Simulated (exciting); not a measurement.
Consider Ac2O3, space group P-3m1.

```
Ac O
1.0
     4.08000    0.00000    0.00000
    -2.04000    3.53338    0.00000
     0.00000    0.00000    6.30000
Ac O
2 3
Direct
  0.66667 0.33333 0.76500
  0.33333 0.66667 0.23500
  0.66667 0.33333 0.37000
  0.33333 0.66667 0.63000
  0.00000 0.00000 0.00000
```

Absorber: atom 5, with 6 Ac at 2.78 Å (octahedral, site symmetry -3m). Method: exciting, all-electron LAPW+lo, LDA, exchange and screened direct term (singlet BSE), 4×4×2 shifted k points, 46 conduction bands, |G+q| up to 3 bohr⁻¹, full RPA screening with nempty = 74, Lorentzian half width 0.45 eV.

The database entry behind the starting cell is an old determination (1949), so it need not match the best structure at ambient conditions.

Predict the O K near-edge structure at this level.

Bound core exciton? Undecided on this mesh: the first bright state (over 5 % of the brightest) lies at -0.19 eV from the Kohn–Sham onset and at -0.51 eV from the lowest bare transition of its own mesh; weaker or dark states reach down to -0.45 eV. Maxima (height): 0.3 eV (1.00), 3.1 eV (0.71), 6.4 eV (0.34), 13.3 eV (0.16), 17.4 eV (0.21) and 19.5 eV (0.22).

Energy from the Kohn–Sham onset, core level to the lowest empty state found on the meshes used; Im ε in relative units:

| E (eV) | Im ε |
| --- | --- |
| -4.0 | 0.03 |
| -3.5 | 0.03 |
| -3.0 | 0.04 |
| -2.5 | 0.05 |
| -2.0 | 0.07 |
| -1.5 | 0.11 |
| -1.0 | 0.20 |
| -0.5 | 0.45 |
| 0.0 | 0.94 |
| 0.5 | 0.99 |
| 1.0 | 0.93 |
| 1.5 | 0.73 |
| 2.0 | 0.62 |
| 2.5 | 0.56 |
| 3.0 | 0.69 |
| 3.5 | 0.67 |
| 4.0 | 0.62 |
| 4.5 | 0.57 |
| 5.0 | 0.42 |
| 5.5 | 0.33 |
| 6.0 | 0.32 |
| 6.5 | 0.34 |
| 7.0 | 0.26 |
| 7.5 | 0.17 |
| 8.0 | 0.15 |
| 8.5 | 0.14 |
| 9.0 | 0.14 |
| 9.5 | 0.12 |
| 10.0 | 0.11 |
| 10.5 | 0.09 |
| 11.0 | 0.08 |
| 11.5 | 0.09 |
| 12.0 | 0.09 |
| 12.5 | 0.11 |
| 13.0 | 0.14 |
| 13.5 | 0.15 |
| 14.0 | 0.13 |
| 14.5 | 0.12 |
| 15.0 | 0.13 |
| 15.5 | 0.13 |
| 16.0 | 0.14 |
| 16.5 | 0.16 |
| 17.0 | 0.19 |
| 17.5 | 0.20 |
| 18.0 | 0.19 |
| 18.5 | 0.18 |
| 19.0 | 0.20 |
| 19.5 | 0.21 |
| 20.0 | 0.20 |

Binding energies aren't converged on 32 k points, and fine structure above the first lines is partly noise of the mesh. Exchange and the short-range direct term aren't converged in the kernel cutoff. The zero comes from the unshifted 4×4×3 ground-state mesh; it is exact only where the band minimum lies on that mesh. The structure is a published determination, not relaxed.

Wall times in the study that this comes from, which may hold more runs than are used here (exciting, LDA, LAPW, Ac2O3, 5 atoms), all on 2 MPI ranks of Arm Neoverse V2, shared host:

| run | k-mesh | empty bands | runs | wall time |
| --- | --- | --- | --- | --- |
| SCF | 4×4×3 | – | 2 | 51 to 54 s each |
| core-level BSE | 4×4×2 | 46 | 1 | 24 min |

Each time is that of one step. Some steps read the files of earlier runs, which need not all be listed here.

[Banner, clock and machine lines of the logs are left out without a mark of their own.]

[Logs are printed without paths, hosts, clocks, repeated set-up lines and the standing remarks that a program may print on its own settings, such as how far it seeks lower states.]

[Hosts, paths, dates, database ids (printed as entryN), source tags and the programs' standing remarks are cut or masked in the printed files.]
